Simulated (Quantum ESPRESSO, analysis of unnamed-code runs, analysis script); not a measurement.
# Be_Al in AlP (F-43m): levels and formation energies (Quantum ESPRESSO)

At which Fermi levels does Be_Al in AlP (F-43m) change its charge? Model: a cell of 54 host atoms with 1 Al taken out and 1 Be put in.

Method: Quantum ESPRESSO plane-wave DFT, PBEsol, GBRV 1.5 PBEsol potentials, in Quantum ESPRESSO 7.5.

**1. The starting structure**

The cell holds 54 atoms: 26 Al, 27 P and 1 Be. Its edges and angles: a = 11.598 Å, b = 11.598 Å, c = 11.598 Å, α = 60.0°, β = 60.0°, γ = 60.0°. It derives from AlP (space group F-43m). Nearest the centre at fractional (0.333, 0.667, 0.667): Be35 at 0.00 Å, P30 at 2.37 Å, P34 at 2.37 Å, P18 at 2.37 Å, P36 at 2.37 Å, Al47 at 3.87 Å, Al51 at 3.87 Å, Al53 at 3.87 Å.

As a file:

```xyz
54
Lattice="0.0000 8.2014 8.2014 8.2014 0.0000 8.2014 8.2014 8.2014 0.0000" Properties=species:S:1:pos:R:3 pbc="T T T"
Al    0.0000    0.0000    0.0000
P     1.3669    1.3669    1.3669
Al    2.7338    2.7338    0.0000
P     4.1007    4.1007    1.3669
Al    5.4676    5.4676    0.0000
P     6.8345    6.8345    1.3669
Al    2.7338    0.0000    2.7338
P     4.1007    1.3669    4.1007
Al    5.4676    2.7338    2.7338
P     6.8345    4.1007    4.1007
Al    8.2014    5.4676    2.7338
P     9.5683    6.8345    4.1007
Al    5.4676    0.0000    5.4676
P     6.8345    1.3669    6.8345
Al    8.2014    2.7338    5.4676
P     9.5683    4.1007    6.8345
Al   10.9352    5.4676    5.4676
P    12.3020    6.8345    6.8345
Al    0.0000    2.7338    2.7338
P     1.3669    4.1007    4.1007
Al    2.7338    5.4676    2.7338
P     4.1007    6.8345    4.1007
Al    5.4676    8.2014    2.7338
P     6.8345    9.5683    4.1007
Al    2.7338    2.7338    5.4676
P     4.1007    4.1007    6.8345
Al    5.4676    5.4676    5.4676
P     6.8345    6.8345    6.8345
Al    8.2014    8.2014    5.4676
P     9.5683    9.5683    6.8345
Al    5.4676    2.7338    8.2014
P     6.8345    4.1007    9.5683
Al    8.2014    5.4676    8.2014
P     9.5683    6.8345    9.5683
Be   10.9352    8.2014    8.2014
P    12.3020    9.5683    9.5683
Al    0.0000    5.4676    5.4676
P     1.3669    6.8345    6.8345
Al    2.7338    8.2014    5.4676
P     4.1007    9.5683    6.8345
Al    5.4676   10.9352    5.4676
P     6.8345   12.3020    6.8345
Al    2.7338    5.4676    8.2014
P     4.1007    6.8345    9.5683
Al    5.4676    8.2014    8.2014
P     6.8345    9.5683    9.5683
Al    8.2014   10.9352    8.2014
P     9.5683   12.3020    9.5683
Al    5.4676    5.4676   10.9352
P     6.8345    6.8345   12.3020
Al    8.2014    8.2014   10.9352
P     9.5683    9.5683   12.3020
Al   10.9352   10.9352   10.9352
P    12.3020   12.3020   12.3020
```

Known beforehand: the electronic dielectric constant, 8.58, and the static one, 10.80, from a response run on this crystal (DFPT, PBEsol, ph.x of Quantum ESPRESSO) at that run's own cell.

The cell's shortest repeat is 11.6 Å.

**2. Quantum ESPRESSO: the charge states**

Each charge needs its own total energy at its own relaxed structure. These runs start from structures relaxed at a lower cutoff in the same cell. A uniform background keeps charged cells neutral.

Method: Quantum ESPRESSO plane-wave DFT, PBEsol, GBRV 1.5 PBEsol potentials. One state in full; the table below says how the others differ.

The input, pw.in:

```
&CONTROL
  calculation = 'relax'
  prefix = 'pwscf'
  outdir = './tmp'
  pseudo_dir = './pseudo'
  tprnfor = .true.
  disk_io = 'low'
  nstep = 70
  forc_conv_thr = 0.00097
  etot_conv_thr = 0.0001
/
&SYSTEM
  ibrav = 0
  nat = 54
  ntyp = 3
  ecutwfc = 40
  ecutrho = 324
  nbnd = 113
  occupations = 'fixed'
  tot_charge = -1
  nosym = .true.
/
&ELECTRONS
  conv_thr = 5d-08
  electron_maxstep = 100
  mixing_beta = 0.5
/
&IONS
  ion_dynamics = 'bfgs'
/
ATOMIC_SPECIES
Al    26.9815 al_pbesol_v1.uspp.F.UPF
P     30.9738 p_pbesol_v1.5.uspp.F.UPF
Be     9.0122 be_pbesol_v1.4.uspp.F.UPF
CELL_PARAMETERS angstrom
   0.0000000000    8.2013631476    8.2013631476
   8.2013631476    0.0000000000    8.2013631476
   8.2013631476    8.2013631476    0.0000000000
ATOMIC_POSITIONS crystal
Al     0.0005375128   -0.0006288428   -0.0006235385
P      0.0835484945    0.0832925336    0.0833412858
[... 2 atom lines left out ...]
Al     0.0027465828   -0.0061555420    0.6683395134
[... 7 atom lines left out ...]
Al     0.0026565794    0.6681190175   -0.0057077557
[... 3 atom lines left out ...]
Al     0.0028003981    0.6683876956    0.6684424265
P      0.0988053071    0.7450089771    0.7456167535
[... 2 atom lines left out ...]
Al     0.3348861021   -0.0055963912    0.3359392789
[... 1 atom line left out ...]
Al     0.3350619268   -0.0061919569    0.6681752481
[... 6 atom lines left out ...]
P      0.4119139466    0.4308669102    0.7461816746
Al     0.3351765326    0.6683309119   -0.0061846899
[... 1 atom line left out ...]
Al     0.3354413307    0.6687881500    0.3359137288
P      0.4126365342    0.7457219771    0.4317357412
Be     0.3335801580    0.6656338793    0.6665560411
P      0.4121754376    0.7445765078    0.7444955039
[... 17 atom lines left out ...]
P      0.7509119216    0.7494663979    0.7494700201
K_POINTS crystal
1
0.25 0.25 0.25 1.0
```

The input, pp_potential.in:

```
&INPUTPP
  prefix = 'pwscf'
  outdir = './tmp'
  filplot = 'potential.dat'
  plot_num = 11
/
&PLOT
  nfile = 1
  filepp(1) = 'potential.dat'
  iflag = 3
  output_format = 6
  fileout = 'potential.cube'
/
```

Run with:

```bash
> OMP_NUM_THREADS=1 mpirun -n 4 pw.x -in pw.in > pw.out
> OMP_NUM_THREADS=1 mpirun -n 4 pp.x -in pp_potential.in > pp_potential.out
```

The log of the run:

```text
[shortened: banners, details of potentials and solvers, and blank lines are left out]
     bravais-lattice index     =            0
     lattice parameter (alat)  =      21.9179  a.u.
     unit-cell volume          =    7445.3432 (a.u.)^3
     number of atoms/cell      =           54
     number of atomic types    =            3
     number of electrons       =       218.00
     number of Kohn-Sham states=          113
     kinetic-energy cutoff     =      40.0000  Ry
     charge density cutoff     =     324.0000  Ry
     scf convergence threshold =      5.0E-08
     mixing beta               =       0.5000
     number of iterations used =            8  plain     mixing
     energy convergence thresh.=      1.0E-04
     force convergence thresh. =      9.7E-04
     Exchange-correlation= SLA  PW   PSX  PSC
                           (   1   4  10   8   0   0   0)
     nstep                     =           70
     crystal axes: (cart. coord. in units of alat)
               a(1) = (   0.000000   0.707107   0.707107 )
               a(2) = (   0.707107   0.000000   0.707107 )
               a(3) = (   0.707107   0.707107   0.000000 )
     PseudoPot. # 1 for Al read from file:
     al_pbesol_v1.uspp.F.UPF
     Pseudo is Ultrasoft + core correction, Zval =  3.0
[...]
PseudoPot. # 2 for P  read from file:
     p_pbesol_v1.5.uspp.F.UPF
     Pseudo is Ultrasoft + core correction, Zval =  5.0
[...]
PseudoPot. # 3 for Be read from file:
     be_pbesol_v1.4.uspp.F.UPF
     Pseudo is Ultrasoft, Zval =  4.0
[...]
atomic species   valence    mass     pseudopotential
     Al                3.00    26.98150     Al( 1.00)
[...]
k = 0.1768 0.1768 0.1768 ( 31782 PWs)   bands (ev):
   -93.1565  -6.5318  -5.9496  -5.6084  -5.6078  -5.6000  -5.3991  -5.3985
[...]
highest occupied, lowest unoccupied level (ev):     4.8887    6.9072
!    total energy              =    -620.73268666 Ry
     estimated scf accuracy    <       0.00000004 Ry
[...]
convergence has been achieved in  11 iterations
     Forces acting on atoms (cartesian axes, Ry/au):
     atom    1 type  1   force =    -0.00001468   -0.00000443   -0.00001222
[...]
Total force =     0.004313     Total SCF correction =     0.000401
[...]
number of scf cycles    =   1
     number of bfgs steps    =   0
     energy             new  =    -620.7326866605 Ry
     new trust radius        =       0.0013966926 bohr
[...]
ATOMIC_POSITIONS (crystal)
Al               0.0005374492       -0.0006295678       -0.0006237610
[...]
Self-consistent Calculation
[...]
k = 0.1768 0.1768 0.1768 ( 31782 PWs)   bands (ev):
   -93.1626  -6.5315  -5.9494  -5.6082  -5.6080  -5.5985  -5.3988  -5.3986
[...]
highest occupied, lowest unoccupied level (ev):     4.8878    6.9077
!    total energy              =    -620.73273280 Ry
[...]
convergence has been achieved in   7 iterations
     Forces acting on atoms (cartesian axes, Ry/au):
     atom    1 type  1   force =     0.00003944    0.00001702   -0.00000223
[...]
Total force =     0.002679     Total SCF correction =     0.000020
[...]
bfgs converged in   4 scf cycles and   3 bfgs steps
[...]
End of BFGS Geometry Optimization
     Final energy             =    -620.7327327975 Ry
[...]
ATOMIC_POSITIONS (crystal)
Al               0.0005361571       -0.0006296156       -0.0006212675
[...]
JOB DONE.
```

Wall time 5.2 min (4 MPI ranks of Arm Neoverse V1, shared host); peak memory 3.8 GiB.

The runs, on 4 MPI ranks of Arm Neoverse V1, shared host:

```
charge  moment held (μB)                      k-points  occupations    outcome  force calls  largest force component (eV/Å)     time
    −1           no spin        one point at (¼, ¼, ¼)        fixed  converged            4                           0.024  5.2 min
    −1           no spin  2×2×2 shifted by half a step        fixed  converged            1                            0.12  5.6 min
     0                 1        one point at (¼, ¼, ¼)        fixed  converged            1                           0.023  3.9 min
     0                 1  2×2×2 shifted by half a step        fixed  converged            1                            0.20   13 min
```

**3. Corrections and levels**

A charged cell interacts with its periodic copies and the background. The energy of a point charge, screened by the host's static dielectric constant, removes the leading part. The potential at far atoms (Gaussian weight of 0.7 Å), less the host's and less the model's, gives a shift, which enters times the charge.

The host is the defect-free supercell at the same k-points; band edges come from the unit cell, dense mesh. Chemical potentials: Al (fcc), Be (hcp) and P (black phosphorus), in the same program.

Quantum ESPRESSO, by state, in eV:

```
charge  moment (μB)  energy over the host, electrons at the valence top  point-charge term  shift at far sites  its spread  correction
    −1            0                                            -290.135              0.186              -0.034       0.016       0.220
     0            1                                            -289.964              0.000              -0.105       0.018       0.000
```

Potentials at atomic sites for charge −1, some of the atoms:

```
atom  distance from the model charge, at the starting site (Å)  potential less the host's (eV)  point-charge model (eV)
 P36                                                     2.219                           0.284                    0.241
 P30                                                     2.234                           0.272                    0.237
Al17                                                     3.813                          -0.015                    0.015
Al13                                                     3.818                          -0.021                    0.014
Al29                                                     3.819                          -0.014                    0.014
Al25                                                     3.824                          -0.020                    0.014
 P46                                                     4.525                          -0.069                   -0.027
  P6                                                     4.526                          -0.068                   -0.027
 P26                                                     4.529                          -0.067                   -0.027
 P52                                                     4.533                          -0.066                   -0.028
Al39                                                     5.459                          -0.122                   -0.062
 Al7                                                     5.461                          -0.123                   -0.062
 P24                                                     5.954                          -0.064                   -0.052
 P32                                                     5.954                          -0.064                   -0.052
Al49                                                     6.693                          -0.108                   -0.063
 Al9                                                     6.694                          -0.112                   -0.063
 P10                                                     7.100                          -0.117                   -0.065
  P2                                                     7.101                          -0.117                   -0.077
```

Levels between the charges obtained, the lowest state of each, in eV from the valence top:

```
 level  corrected  uncorrected
(0/−1)      0.050       -0.171
```

Limit set by the element alone; other compounds of these elements are not counted. Chemical potentials from the elements' reference states: Al 0.00 eV, P -1.14 eV, Be 0.00 eV. Formation energy by charge state (Al-rich; gap 1.45 eV):

```
charge  at valence top (eV)  at conduction bottom (eV)  correction included (eV)
     0                 1.66                       1.66                      0.00
    −1                 1.71                       0.26                      0.22
```

Fermi level (eV), lowest formation energy (eV) and a bar from the least value:
```
     0.00       1.66 ##############################
     0.13       1.58 ############################
     0.26       1.45 #########################
     0.40       1.31 #######################
     0.53       1.18 ####################
     0.66       1.05 #################
     0.79       0.92 ##############
     0.92       0.79 ###########
     1.05       0.65 ########
     1.19       0.52 ######
     1.32       0.39 ###
     1.45       0.26
```

Limit set by the element alone; other compounds of these elements are not counted. Chemical potentials from the elements' reference states: P 0.00 eV, Al -1.14 eV, Be 0.00 eV. Formation energies (P-rich), with the Fermi level at the valence top and at the conduction bottom (gap 1.45 eV):

```
charge  at valence top (eV)  at conduction bottom (eV)  correction included (eV)
     0                 0.52                       0.52                      0.00
    −1                 0.57                      -0.88                      0.22
```

```csv
Fermi level (eV),lowest formation energy (eV)
0.00,0.52
0.13,0.43
0.26,0.30
0.40,0.17
0.53,0.04
0.66,-0.09
0.79,-0.23
0.92,-0.36
1.05,-0.49
1.19,-0.62
1.32,-0.75
1.45,-0.88
```

**4. What came out**

- gap of the host: 1.45 eV
- formation energy at charge minus 1, Fermi level at the valence top, the exchanged atoms from their elements: 1.71 eV

What this shows: With Quantum ESPRESSO, Be_Al has (0/−1) at 0.05 eV from the valence top, in doubt (see the remarks), in a gap of 1.45 eV (charges −1 to 0 were run). The largest correction, 0.220 eV at charge −1, is 0.186 eV from the point charge and 0.034 eV from the shift. (0/−1) stands at 0.05 eV corrected and at -0.07 eV with the shift of the neutral cell alone; the second value is within 0.25 eV of a band edge or past it. The correction assumes a bound carrier. (0/−1) lies within 0.15 eV of a band edge, inside the error of the method. At charge 0 the farther half of the atoms holds 41 % of the site moments, so the unpaired carrier is spread over the cell. At charge 0 the lowest empty level stands within 0.1 eV of the host's valence top or under it, so that hole isn't clearly bound. At the relaxations' single k-point the defect-free supercell missed the unit cell's energy by 0.09 eV an atom, so the energies were taken again on a 2×2×2 mesh, where forces reach 0.20 eV/Å: the structures are not quite minima there. Under P-rich conditions the lowest formation energy of the charges run is negative for Fermi levels from 0.57 to 1.45 eV. The foreign element is taken from its own standard phase; compounds that it forms with the host's elements would lower its chemical potential, for oxides and fluorides by several eV, and raise these energies as much. What this leaves open: PBEsol makes the gap too small and tends to spread out bound carriers; force components of up to 0.20 eV/Å remain in a run at the final settings.

[Logs are printed without paths, hosts, clocks, repeated set-up lines and the standing remarks that a program may print on its own settings, such as how far it seeks lower states.]

[Hosts, paths, dates, database ids (printed as entryN), source tags and the programs' standing remarks are cut or masked in the printed files.]

[Where a table of states has a column of steps, it counts the stored structures, which are thinned; the runs took as many ionic steps or more.]

[For some hosts the program warned that the k-mesh of the response run may be too coarse for force constants and the static dielectric constant; such warnings are not shown here.]
